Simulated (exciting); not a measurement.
**Electron–core-hole interaction in the S K spectrum of NaYS2**

How far do the exchange and direct terms reshape the S K edge of NaYS2?

Method: X-ray absorption, core-level Bethe-Salpeter equation, exchange and statically screened direct term, Tamm-Dancoff, all-electron LAPW+lo LDA, in exciting sodium.

### Step 1. The structure

Symmetry: R-3m, No. 166, trigonal system. Conventional cell: a = 3.960 Å, b = 3.960 Å, c = 19.867 Å, α = 90.00°, β = 90.00°, γ = 120.00°. Nearest to Y lie 6 S at 2.74 Å. Nearest to S lie 3 Y at 2.74 Å and 3 Na at 2.91 Å. Nearest to Na lie 6 S at 2.91 Å. Farther neighbours and most contacts between anions are not listed.

As a file:

```xyz
4
Lattice="1.9802 1.1433 6.6223 -1.9802 1.1433 6.6223 0.0000 -2.2865 6.6223" Properties=species:S:1:pos:R:3 pbc="T T T"
Y     0.0000    0.0000    9.9335
S     0.0000    0.0000   15.0473
S     0.0000    0.0000    4.8197
Na    0.0000    0.0000    0.0000
```

Differences between curves are given as r.m.s. difference over r.m.s. height.

### Step 2. Ground state

The species files are the program's own, with muffin-tin radii set in the input.

input.xml

```
<input>
  <title>NaYS2</title>
  <structure speciespath="." autormt="false" epslat="1.0e-5">
    <crystal>
      <basevect>3.7420356713 2.1604653020 12.5143963036</basevect>
      <basevect>-3.7420356713 2.1604653020 12.5143963036</basevect>
      <basevect>0.0000000000 -4.3209306043 12.5143963036</basevect>
    </crystal>
    <species speciesfile="Y.xml" rmt="2.464">
      <atom coord="0.5000000000 0.5000000000 0.5000000000"/>
    </species>
    <species speciesfile="S.xml" rmt="2.300">
      <atom coord="0.7574000000 0.7574000000 0.7574000000"/>
      <atom coord="0.2426000000 0.2426000000 0.2426000000"/>
    </species>
    <species speciesfile="Na.xml" rmt="2.300">
      <atom coord="0.0000000000 0.0000000000 0.0000000000"/>
    </species>
  </structure>
  <groundstate do="fromscratch" xctype="LDA_PW" ngridk="3 3 3" rgkmax="7" gmaxvr="14" nempty="8" swidth="0.001" maxscl="100" epsengy="1e-5"/>
</input>
```

Run with:

```console
$ OMP_NUM_THREADS=1 mpirun -n 2 exciting
```

What it wrote:

```text
EXCITING SODIUM started
********************************************************************************
* Ground-state run starting from atomic densities                              *
********************************************************************************
+ Starting initialization                                                      +
 Lattice vectors (cartesian) :
      3.7420356713      2.1604653020     12.5143963036
     -3.7420356713      2.1604653020     12.5143963036
      0.0000000000     -4.3209306043     12.5143963036
 Reciprocal lattice vectors (cartesian) :
      0.8395410759      0.4847092662      0.1673588603
     -0.8395410759      0.4847092662      0.1673588603
      0.0000000000     -0.9694185324      0.1673588603
 Unit cell volume                           :     607.0386918305
 Brillouin zone volume                      :       0.4086233988
 Species :    1 (Y)
     parameters loaded from                 :    Y.xml
     name                                   :    yttrium
     nuclear charge                         :     -39.00000000
     electronic charge                      :      39.00000000
     atomic mass                            :  162065.45020000
     muffin-tin radius                      :       2.46400000
     # of radial points in muffin-tin       :     400
     atomic positions (lattice) :
       1 :   0.00000000  0.00000000  0.00000000
 Species :    2 (S)
     parameters loaded from                 :    S.xml
     name                                   :    sulphur
     nuclear charge                         :     -16.00000000
     electronic charge                      :      16.00000000
     atomic mass                            :   58452.74216000
     muffin-tin radius                      :       2.30000000
     # of radial points in muffin-tin       :     300
     atomic positions (lattice) :
       1 :   0.25740000  0.25740000  0.25740000
       2 :   0.74260000  0.74260000  0.74260000
 Species :    3 (Na)
     parameters loaded from                 :    Na.xml
     name                                   :    sodium
     nuclear charge                         :     -11.00000000
     electronic charge                      :      11.00000000
     atomic mass                            :   41907.78700000
     muffin-tin radius                      :       2.30000000
     # of radial points in muffin-tin       :     300
     atomic positions (lattice) :
       1 :   0.50000000  0.50000000  0.50000000
 Total number of atoms per unit cell        :       4
 Spin treatment                             :    spin-unpolarised
 Number of Bravais lattice symmetries       :      12
 Number of crystal symmetries               :      12
 k-point grid                               :       3    3    3
 Total number of k-points                   :       6
 k-point set is reduced with crystal symmetries
 R^MT_min * |G+k|_max (rgkmax)              :       7.00000000
 Species with R^MT_min                      :       2 (S)
 Maximum |G+k| for APW functions            :       3.04347826
 Maximum |G| for potential and density      :      14.00000000
 G-vector grid sizes                        :      60    60    60
 Total number of G-vectors                  :   28171
 Maximum angular momentum used for
     APW functions                          :       8
     computing H and O matrix elements      :       8
     potential and density                  :       8
     inner part of muffin-tin               :       2
 Total nuclear charge                       :     -82.00000000
 Total electronic charge                    :      82.00000000
 Total core charge                          :      50.00000000
 Total valence charge                       :      32.00000000
 Number of empty states                     :       8
 Total number of valence states             :      25
 Maximum Hamiltonian size                   :     330
 Maximum number of plane-waves              :     301
 Total number of local-orbitals             :      29
 Exchange-correlation type                  :       3
     Perdew-Wang, Phys. Rev. B 45, 13244 (1992)
 Smearing scheme                            :    Gaussian
 Smearing width                             :       0.00100000
 Using multisecant Broyden potential mixing
+ Ending initialization                                                        +
********************************************************************************
* Groundstate module started                                                   *
********************************************************************************
 Output level for this task is set to normal
+ Self-consistent loop started                                                 +
 Density and potential initialised from atomic data
+ SCF iteration number :    1                                                  +
 Total energy                               :     -4340.24892545
 _______________________________________________________________
 Fermi energy                               :         0.12625850
 Kinetic energy                             :      4448.50807515
 Coulomb energy                             :     -8620.19654253
 Exchange energy                            :      -161.65351894
 Correlation energy                         :        -6.90693914
 DOS at Fermi energy (states/Ha/cell)       :         0.00000000
 Electron charges :
     core                                   :        50.00000000
     core leakage                           :         0.00009591
     valence                                :        32.00000000
     interstitial                           :         5.29188210
     charge in muffin-tin spheres :
                  atom     1     Y          :        36.34653519
                  atom     2     S          :        15.15237403
                  atom     3     S          :        15.15237403
                  atom     4    Na          :        10.05683465
     total charge in muffin-tins            :        76.70811790
     total charge                           :        82.00000000
 Estimated fundamental gap                  :         0.12374507
        valence-band maximum at    1      0.0000  0.0000  0.0000
     conduction-band minimum at    6      0.6667  0.3333  0.3333
[... further iterations ...]
| Convergence targets achieved. Performing final SCF iteration                 +
 Total energy                               :     -4339.92437985
 _______________________________________________________________
 Fermi energy                               :         0.14510943
 Kinetic energy                             :      4448.12221889
 Coulomb energy                             :     -8619.62767711
 Exchange energy                            :      -161.51963161
 Correlation energy                         :        -6.89929003
 DOS at Fermi energy (states/Ha/cell)       :         0.00000000
 Electron charges :
     core                                   :        50.00000000
     core leakage                           :         0.00009664
     valence                                :        32.00000000
     interstitial                           :         5.65444014
     charge in muffin-tin spheres :
                  atom     1     Y          :        36.51793626
                  atom     2     S          :        14.86793320
                  atom     3     S          :        14.86793320
                  atom     4    Na          :        10.09175719
     total charge in muffin-tins            :        76.34555986
     total charge                           :        82.00000000
 Estimated fundamental gap                  :         0.08603883
        valence-band maximum at    1      0.0000  0.0000  0.0000
     conduction-band minimum at    6      0.6667  0.3333  0.3333
+ Self-consistent loop stopped                                                 +
 STATE.OUT is written
********************************************************************************
* Groundstate module stopped                                                   *
********************************************************************************
 Total time spent (seconds)                 :        26.21
- CAUTION! Warnings have been written in file WARNING.OUT !                    -
| EXCITING SODIUM stopped                                                      =
```

Run time: 27 s. Hardware: 2 MPI ranks of Arm Neoverse V1, shared host.

The warnings file holds hints only, no warning.

The mesh shows a gap of 2.34 eV. Core levels (Dirac, from the valence top):

```
atom  level  energy (eV)
   S  1s1/2      -2388.7
   S  2s1/2       -202.7
   S  2p1/2       -149.2
   S  2p3/2       -147.9
```

### Step 3. A richer basis for the empty states

Each species file gets more local orbitals, built from u and its energy derivative at 0.15 Ha and u at 0.9 Ha.

input.xml is that of step 2.

SPECIES.xml, added lines

```
<lo l="L">  <!-- L = 0, 1, 2 -->
  <wf matchingOrder="0" trialEnergy="0.1500" searchE="false"/>
  <wf matchingOrder="1" trialEnergy="0.1500" searchE="false"/>
  <wf matchingOrder="0" trialEnergy="0.9000" searchE="false"/>
</lo>
```

Run with:

```console
$ OMP_NUM_THREADS=1 mpirun -n 2 exciting
```

What it wrote:

```text
EXCITING SODIUM started
********************************************************************************
* Ground-state run starting from atomic densities                              *
********************************************************************************
+ Starting initialization                                                      +
[... lattice and species ...]
 Spin treatment                             :    spin-unpolarised
 Number of Bravais lattice symmetries       :      12
[...]
+ Self-consistent loop stopped                                                 +
 STATE.OUT is written
********************************************************************************
* Groundstate module stopped                                                   *
********************************************************************************
 Total time spent (seconds)                 :        26.77
- CAUTION! Warnings have been written in file WARNING.OUT !                    -
| EXCITING SODIUM stopped                                                      =
[key lines of the parts left out:]
Total energy                               :     -4339.92522786
Fermi energy                               :         0.14539822
```

It took 28 s on 2 MPI ranks.

Against the first ground state the total energy moves by -6 meV an atom and the gap by 0.00 eV.

[end of part 1 of 3]

[Banner, clock and machine lines of the logs are left out without a mark of their own.]

[Logs are printed without paths, hosts, clocks, repeated set-up lines and the standing remarks that a program may print on its own settings, such as how far it seeks lower states.]

[Hosts, paths, dates, database ids (printed as entryN), source tags and the programs' standing remarks are cut or masked in the printed files.]
